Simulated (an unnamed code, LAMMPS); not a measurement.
# Glassy 69SiO2-9K2O-9ZnO-12BaO (mol %) (89 atoms): geometry optimisation

Wanted: the relaxed structure of glassy 69SiO2-9K2O-9ZnO-12BaO (mol %) (89 atoms) and its electronic structure.

Calculated with the unnamed code; Kohn-Sham DFT, PBE, PAW (set soft_2), plane waves.

Report form: the programs' logs are mostly left out.

## Step 1: The structure

The cell holds 89 atoms: 22 Si, 6 K, 3 Zn, 4 Ba and 54 O. Cell: a = 11.126 Å, b = 11.126 Å, c = 11.126 Å, α = 90.0°, β = 90.0°, γ = 90.0°. 89 atoms (22 Si, 6 K, 3 Zn, 4 Ba, 54 O) placed at random at 2.94 g/cm³, melted at 4000 K for 10 ps at fixed volume with the Morse and Coulomb pair potential with partial charges (Pedone, Malavasi, Menziani, Cormack and Segre, J. Phys. Chem. B 110, 11780 (2006)). Quenched from 4000 K to 300 K at 10 K/ps and fixed volume, held 10 ps at zero pressure.

Limits known from the start: The quench rate of 10 K/ps is many orders above laboratory rates, so the cell is likely richer in defects and strain than a real sample. The network of bonds at the start is that of the classical potential that made the cell. Sampling is at Γ alone, for a cell whose shortest periodic width is 11 Å. The levels lack spin–orbit coupling, which is large for the heavy elements here.

## Step 2: Making the structure

A classical potential makes the cell.

This step: classical MD, Morse and Coulomb pair potential with partial charges (Pedone, Malavasi, Menziani, Cormack and Segre, J. Phys. Chem. B 110, 11780 (2006)) (LAMMPS 22 Jul 2025 - Update 4).

Contents of in.lmp:

```
# melt-quench of Si22K6Zn3Ba4O54
units metal
atom_style charge
boundary p p p
region box block 0 11.1665 0 11.1665 0 11.1665
create_box 5 box
mass 1 28.0850   # Si
mass 2 39.0983   # K
mass 3 65.3800   # Zn
mass 4 137.3270   # Ba
mass 5 15.9990   # O
create_atoms 1 random 22 888108 NULL overlap 1.5 maxtry 2000
create_atoms 2 random 6 888115 NULL overlap 1.5 maxtry 2000
create_atoms 3 random 3 888122 NULL overlap 1.5 maxtry 2000
create_atoms 4 random 4 888129 NULL overlap 1.5 maxtry 2000
create_atoms 5 random 54 888136 NULL overlap 1.5 maxtry 2000
pair_style hybrid/overlay pedone 5.5 coul/long 8.0
pair_coeff * * coul/long
pair_coeff 1 5 pedone 0.340554 2.006700 2.100000 1   # Si-O
pair_coeff 2 5 pedone 0.011612 2.062605 3.305308 5   # K-O
pair_coeff 3 5 pedone 0.001221 3.150679 2.851850 1   # Zn-O
pair_coeff 4 5 pedone 0.065011 1.547596 3.393410 5   # Ba-O
pair_coeff 5 5 pedone 0.042395 1.379316 3.618701 22   # O-O
set type 1 charge 2.4
set type 2 charge 0.6
set type 3 charge 1.2
set type 4 charge 1.2
set type 5 charge -1.2
kspace_style pppm 1.0e-4
neigh_modify delay 0 every 1 check yes
thermo_style custom step time temp pe press density
thermo_modify norm yes
timestep 0.002
thermo 100
# [... 15 lines left out ...]
fix md all nvt temp 4000 300 0.2
run 185000 post no
unfix md
thermo 1666
fix md all npt temp 300 300 0.2 iso 0 0 2
run 5000 post no
unfix md
write_dump all custom glass.dump id type xs ys zs modify sort id
```

On the command line:

```bash
lmp -in in.lmp -log none -nocite
```

## Step 3: Single point at the start

The forces at the start show how far the geometry lies from a minimum of this functional.

Contents of input.yaml:

```yaml
crystal:
  lattice:
    - [11.12561, 0.0, 0.0]
    - [0.0, 11.12561, 0.0]
    - [0.0, 0.0, 11.12561]
  atoms:
    - { symbol: Si, position: [0.76864, 0.17519, 0.51056] }
    - { symbol: Si, position: [0.64658, 0.94241, 0.24526] }
    - { symbol: Si, position: [0.57633, 0.61223, 0.51475] }
    - { symbol: Si, position: [0.39934, 0.39594, 0.0888] }
    - { symbol: Si, position: [0.82048, 0.33995, 0.74853] }
    - { symbol: Si, position: [0.51295, 0.04057, 0.47236] }
    - { symbol: Si, position: [0.88681, 0.81859, 0.20459] }
    - { symbol: Si, position: [0.56241, 0.842, 0.66206] }
[... 77 atom lines left out ...]
    - { symbol: O, position: [0.8581, 0.06014, 0.5101] }
    - { symbol: O, position: [0.50025, 0.94473, 0.58035] }
    - { symbol: O, position: [0.88689, 0.47111, 0.71208] }
    - { symbol: O, position: [0.16549, 0.11286, 0.56456] }
kpoints:
  mp_grid: { grid: [1, 1, 1] }
hamiltonian:
  xc: pbe
scf:
  occupations: { method: fermi_dirac, width: 0.025 }
output:
  forces: true
  stress: true
  populations: true
  dos:
    method: { smearing: { sigma: 0.15 } }
    de: 0.1
    projected: { site_lists: { Ba: [Ba], K: [K], O: [O], Si: [Si], Zn: [Zn] } }
  eigenvalues: true
```

On the command line:

```bash
dft run input.yaml --threads 4 --pin off --max-ram 8192MiB --backend cpu --events-out ev --progress --plain --runs-dir out
```

The job ended after 18 s (4 threads of Arm Neoverse V2, shared host; peak memory 1.8 GiB).

Numbers from this run:

```
free energy                                      : -87703.0888 eV
free energy per atom                             : -985.4280 eV/atom
SCF cycles                                       : 9
pressure                                         : 3.635 GPa
r.m.s. force component                           : 1.298 eV/Å
longest force                                    : 6.838 eV/Å
Fermi energy                                     : 5.945 eV
gap (highest filled to lowest empty level) : 2.879 eV
spilling of the projection                       : 0.01229
```

The r.m.s. force component of 1.3 eV/Å and the pressure of 3.6 GPa set the starting point.

Length of the force by element:

| element | coordination | atoms | mean length of the force (eV/Å) | spread | least | most |
| --- | --- | --- | --- | --- | --- | --- |
| Ba | all | 4 | 1.03 | 0.511 | 0.348 | 1.78 |
| K | all | 6 | 0.455 | 0.163 | 0.225 | 0.728 |
| O | all | 54 | 1.93 | 1.19 | 0.382 | 6.84 |
| Si | all | 22 | 2.54 | 0.962 | 0.890 | 4.59 |
| Zn | all | 3 | 1.20 | 0.286 | 0.822 | 1.51 |

## Step 4: Relaxation

The atoms are relaxed in the fixed cell, aiming at the force tolerance of the input.

input.yaml, the sections that differ from step 3:

```yaml
output:
  forces: true
relax:
  f_tol: 0.05
  max_steps: 200
# crystal, kpoints, hamiltonian, scf: as in step 3
```

It took 2.3 min on 4 threads; peak memory 1.7 GiB.

The steps of the relaxation:

```csv
step,energy less that of the first step (eV),largest force component (eV/Å)
1,0.0000,6.7642
2,-3.6386,3.1239
3,-6.5111,0.6870
4,-7.0364,0.6022
5,-7.3852,0.6401
6,-7.6354,0.5135
7,-7.7374,0.2534
8,-7.7924,0.2283
9,-7.8392,0.1393
10,-7.8756,0.1438
11,-7.9022,0.1381
12,-7.9150,0.1151
13,-7.9214,0.1193
14,-7.9092,0.1068
15,-7.9350,0.0348
```

Relaxation step 14 was tried and not accepted.

The atoms that moved most (Å):

| atom | dx | dy | dz | length |
| --- | --- | --- | --- | --- |
| K27 | -1.156 | 0.029 | 1.179 | 1.651 |
| K25 | -0.748 | 0.291 | 0.051 | 0.804 |
| O89 | 0.573 | -0.329 | -0.025 | 0.662 |
| O72 | 0.469 | 0.246 | -0.213 | 0.570 |
| O86 | 0.448 | 0.122 | -0.083 | 0.472 |
| K24 | 0.061 | -0.042 | 0.459 | 0.465 |
| Ba33 | -0.191 | -0.106 | 0.393 | 0.450 |
| O73 | 0.383 | -0.035 | -0.227 | 0.446 |

The relaxation changed the energy by -89.2 meV/atom, and atoms moved by 0.32 Å r.m.s., 1.7 Å at most.

## Step 5: Distances and neighbours after relaxation

Bonds before and after, by the cutoffs listed below:

```
pair  bonds before  bonds after  mean before (Å)  mean after (Å)  spread before (Å)  spread after (Å)
O-Si            88           88            1.620           1.642              0.050             0.033
O-Zn            12           12            2.002           2.002              0.083             0.051
```

Density 2.97 g/cm³, 15.47 Å³ an atom.

g(r), total and by pair (bins of 0.2 Å):

| r (Å) | total | O-O | O-Si | O-K | O-Ba | O-Zn | Si-Si |
| --- | --- | --- | --- | --- | --- | --- | --- |
| 1.50 | 0.61 | 0.00 | 2.04 | 0.00 | 0.00 | 0.00 | 0.00 |
| 1.70 | 3.92 | 0.00 | 13.06 | 0.00 | 0.00 | 0.00 | 0.00 |
| 1.90 | 0.25 | 0.00 | 0.00 | 0.00 | 0.00 | 6.10 | 0.00 |
| 2.10 | 0.17 | 0.00 | 0.00 | 0.00 | 0.00 | 4.05 | 0.00 |
| 2.30 | 0.00 | 0.00 | 0.00 | 0.00 | 0.00 | 0.00 | 0.00 |
| 2.50 | 0.58 | 1.10 | 0.00 | 0.53 | 2.36 | 0.00 | 0.00 |
| 2.70 | 2.46 | 5.76 | 0.00 | 2.97 | 1.69 | 0.00 | 0.00 |
| 2.90 | 0.59 | 0.41 | 0.11 | 2.42 | 2.71 | 0.00 | 0.78 |
| 3.10 | 0.88 | 0.50 | 0.14 | 2.12 | 0.81 | 0.71 | 5.68 |
| 3.30 | 0.66 | 0.53 | 0.29 | 0.47 | 1.38 | 0.00 | 1.51 |
| 3.50 | 0.93 | 0.86 | 1.01 | 0.42 | 0.42 | 1.39 | 0.00 |
| 3.70 | 0.95 | 0.54 | 1.33 | 0.49 | 0.95 | 0.72 | 0.16 |
| 3.90 | 1.21 | 0.87 | 1.84 | 1.02 | 0.34 | 0.66 | 0.29 |
| 4.10 | 1.05 | 0.63 | 1.69 | 1.00 | 1.06 | 0.61 | 0.14 |
| 4.30 | 1.07 | 0.65 | 1.54 | 1.36 | 1.24 | 1.47 | 0.73 |
| 4.50 | 0.87 | 0.85 | 0.75 | 0.67 | 1.00 | 2.67 | 0.67 |
| 4.70 | 1.08 | 1.18 | 0.81 | 1.24 | 1.72 | 1.52 | 1.02 |
| 4.90 | 1.22 | 1.61 | 0.90 | 1.39 | 0.96 | 0.42 | 1.88 |
| 5.10 | 1.11 | 1.62 | 0.64 | 1.10 | 0.98 | 1.17 | 0.96 |
| 5.30 | 0.92 | 1.01 | 0.72 | 1.08 | 1.71 | 0.47 | 1.22 |
| 5.50 | 0.93 | 0.89 | 0.86 | 0.78 | 0.84 | 1.00 | 1.65 |

Bonds by pair of elements; cutoffs follow the first minimum of g(r), held within bounds set by covalent radii, and pairs that aren't listed don't count as bonded:

```csv
pair A-B,cutoff (Å),bonds,mean length (Å),spread (Å),shortest (Å),B about A,A about B
O-Si,2.08,88,1.64,0.033,1.57,1.63,4
O-K,3.38,42,2.91,0.205,2.46,0.778,7
O-Ba,3.29,23,2.80,0.187,2.49,0.426,5.75
O-Zn,2.5,12,2.00,0.051,1.91,0.222,4
```

The cutoffs for O-K and O-Ba fall short of the minimum of g(r), so counts run low and odd coordinations can be artefacts.

How many atoms have how many bonded neighbours:

```csv
element,mean,2,3,4,6,7,8
Ba,5.75,0,0,1,2,1,0
K,7,0,0,0,2,2,2
O,3.06,15,21,18,0,0,0
Si,4,0,0,22,0,0,0
Zn,4,0,0,3,0,0,0
```

Bond angles (no mean is given where the spread exceeds 20°):

```csv
angle,count,mean (°),spread (°)
O-Si-O,132,109,5
O-K-O,128,-,-
K-O-Si,61,104,14
O-Ba-O,57,-,-
Si-O-Si,34,142,12.5
```

Oxygen atoms by the number of network formers (Si, P, Ge, B, Al, As, Ga) bound to them:

| network formers bound to O | O atoms | per cent |
| --- | --- | --- |
| 0 | 0 | 0 |
| 1 | 20 | 37 |
| 2 | 34 | 63 |

Network units: each former by its oxygen neighbours and how many of them bridge to another former:

```
former  O neighbours  bridging O  atoms
    Si             4           2      5
    Si             4           3     10
    Si             4           4      7
```

Bond length by coordination (bonds to H left out):

```csv
element,coordination,atoms,mean bond length (Å)
Ba,4,1,2.62
Ba,6,2,2.81
Ba,7,1,2.88
K,6,2,2.83
K,7,2,2.9
K,8,2,2.97
O,2,15,1.67
O,3,21,2.10
O,4,18,2.40
```

Rings of the network by King's shortest-path rule, up to 12 atoms, one path for each pair of neighbours; H, halogens, alkali and alkaline-earth atoms are left out, and the last column divides by all other atoms, bonded or not:

```
ring size (atoms)  rings  per network atom
                6      2             0.025
                8      4             0.051
               10      7             0.089
               12     13             0.165
```

The O-Si-O angle averages 109° with a spread of 5°. Counting bonds to Si alone, not to Zn, 63 % of the oxygens join two of these atoms and 37 % one. The commonest Si unit has 4 oxygens, 3 of them shared with other formers (10 of 22 atoms). Rings of 12 atoms are the most common (50 % of those counted); sizes run from 6 to 12, where the search stops.

## Step 6: Single point at the relaxed geometry

The electronic structure is read at the final geometry, in a run of its own.

Contents of input.yaml:

```yaml
crystal:
  lattice:
    - [11.12561, 0.0, 0.0]
    - [0.0, 11.12561, 0.0]
    - [0.0, 0.0, 11.12561]
  atoms:
    - { symbol: Si, position: [0.80259, 0.18074, 0.50244] }
    - { symbol: Si, position: [0.64901, 0.94062, 0.22744] }
    - { symbol: Si, position: [0.56537, 0.60642, 0.51022] }
    - { symbol: Si, position: [0.38725, 0.39189, 0.09853] }
    - { symbol: Si, position: [0.82009, 0.34777, 0.73703] }
    - { symbol: Si, position: [0.54222, 0.04285, 0.46331] }
    - { symbol: Si, position: [0.89054, 0.81993, 0.1874] }
    - { symbol: Si, position: [0.56035, 0.84651, 0.65743] }
[... 77 atom lines left out ...]
    - { symbol: O, position: [0.8984, 0.07112, 0.50262] }
    - { symbol: O, position: [0.50195, 0.95812, 0.57555] }
    - { symbol: O, position: [0.87619, 0.47576, 0.69181] }
    - { symbol: O, position: [0.21702, 0.08328, 0.56233] }
kpoints:
  mp_grid: { grid: [1, 1, 1] }
hamiltonian:
  xc: pbe
scf:
  occupations: { method: fermi_dirac, width: 0.025 }
output:
  forces: true
  stress: true
  populations: intrinsic
  dos:
    method: { smearing: { sigma: 0.15 } }
    de: 0.1
    projected: { site_lists: { Ba: [Ba], K: [K], O: [O], Si: [Si], Zn: [Zn] } }
  eigenvalues: true
  write_density: true
  write_potential: true
  volumetric_format: npy
  elf: true
```

Wall time 19 s (4 threads); peak memory 1.8 GiB; 74 s of CPU time.

Read from the output:

```yaml
free_energy: -87711.0238 eV
free_energy_per_atom: -985.5171 eV/atom
scf_cycles: 9
pressure: -0.2043 GPa
r_m_s_force_component: 0.0115 eV/Å
longest_force: 0.0422 eV/Å
fermi_energy: 5.609 eV
spacing_of_highest_filled_and_lowest_empty_level: 3.789 eV
```

Intrinsic-atomic-orbital charges by element:

```csv
element,coordination,atoms,mean charge (e),spread,least,most
Ba,all,4,1.85,0.0153,1.83,1.86
K,all,6,0.850,0.0148,0.826,0.871
O,all,54,-0.992,0.106,-1.24,-0.881
Si,all,22,1.67,0.0506,1.59,1.75
Zn,all,3,1.48,0.0066,1.47,1.49
```

Density of states as counts of states in windows of 1 eV (from the Fermi level), total and the larger projections:

```
from (eV)  to (eV)  total   O p  Si p  Zn d
      -10       -9   15.0  10.5   1.8   0.0
       -9       -8   21.4  16.1   3.7   0.1
       -8       -7   25.3  17.2   3.5   3.1
       -7       -6   40.1  21.9   2.6  13.1
       -6       -5   61.5  45.7   3.4   8.3
       -5       -4   60.9  53.3   2.0   2.1
       -4       -3   54.2  49.2   1.1   1.5
       -3       -2   54.4  49.7   1.2   1.6
       -2       -1    2.9   2.7   0.0   0.0
       -1        1    0.0   0.0   0.0   0.0
        1        2    1.7   0.0   0.0   0.0
        2        3    0.5   0.0   0.0   0.0
        3        4   18.0   1.4   1.8   0.0
        4        5   29.2   1.9   4.8   0.0
```

Between -26 and -10 eV lie 186 more states.

The levels nearest the highest filled one (over half full), pooled over k-points and spins:

```
level less the highest filled one (eV)  occupation
                                -0.353           2
                                -0.306           2
                                -0.258           2
                                -0.187           2
                                -0.121           2
                                     0           2
                                  3.79           0
                                  5.03           0
                                  5.23           0
                                  5.42           0
                                  5.53           0
                                  5.57           0
```

[end of part 1 of 2]

[Logs are printed without paths, hosts, clocks, repeated set-up lines and the standing remarks that a program may print on its own settings, such as how far it seeks lower states.]

[Hosts, paths, dates, database ids (printed as entryN), source tags and the programs' standing remarks are cut or masked in the printed files.]
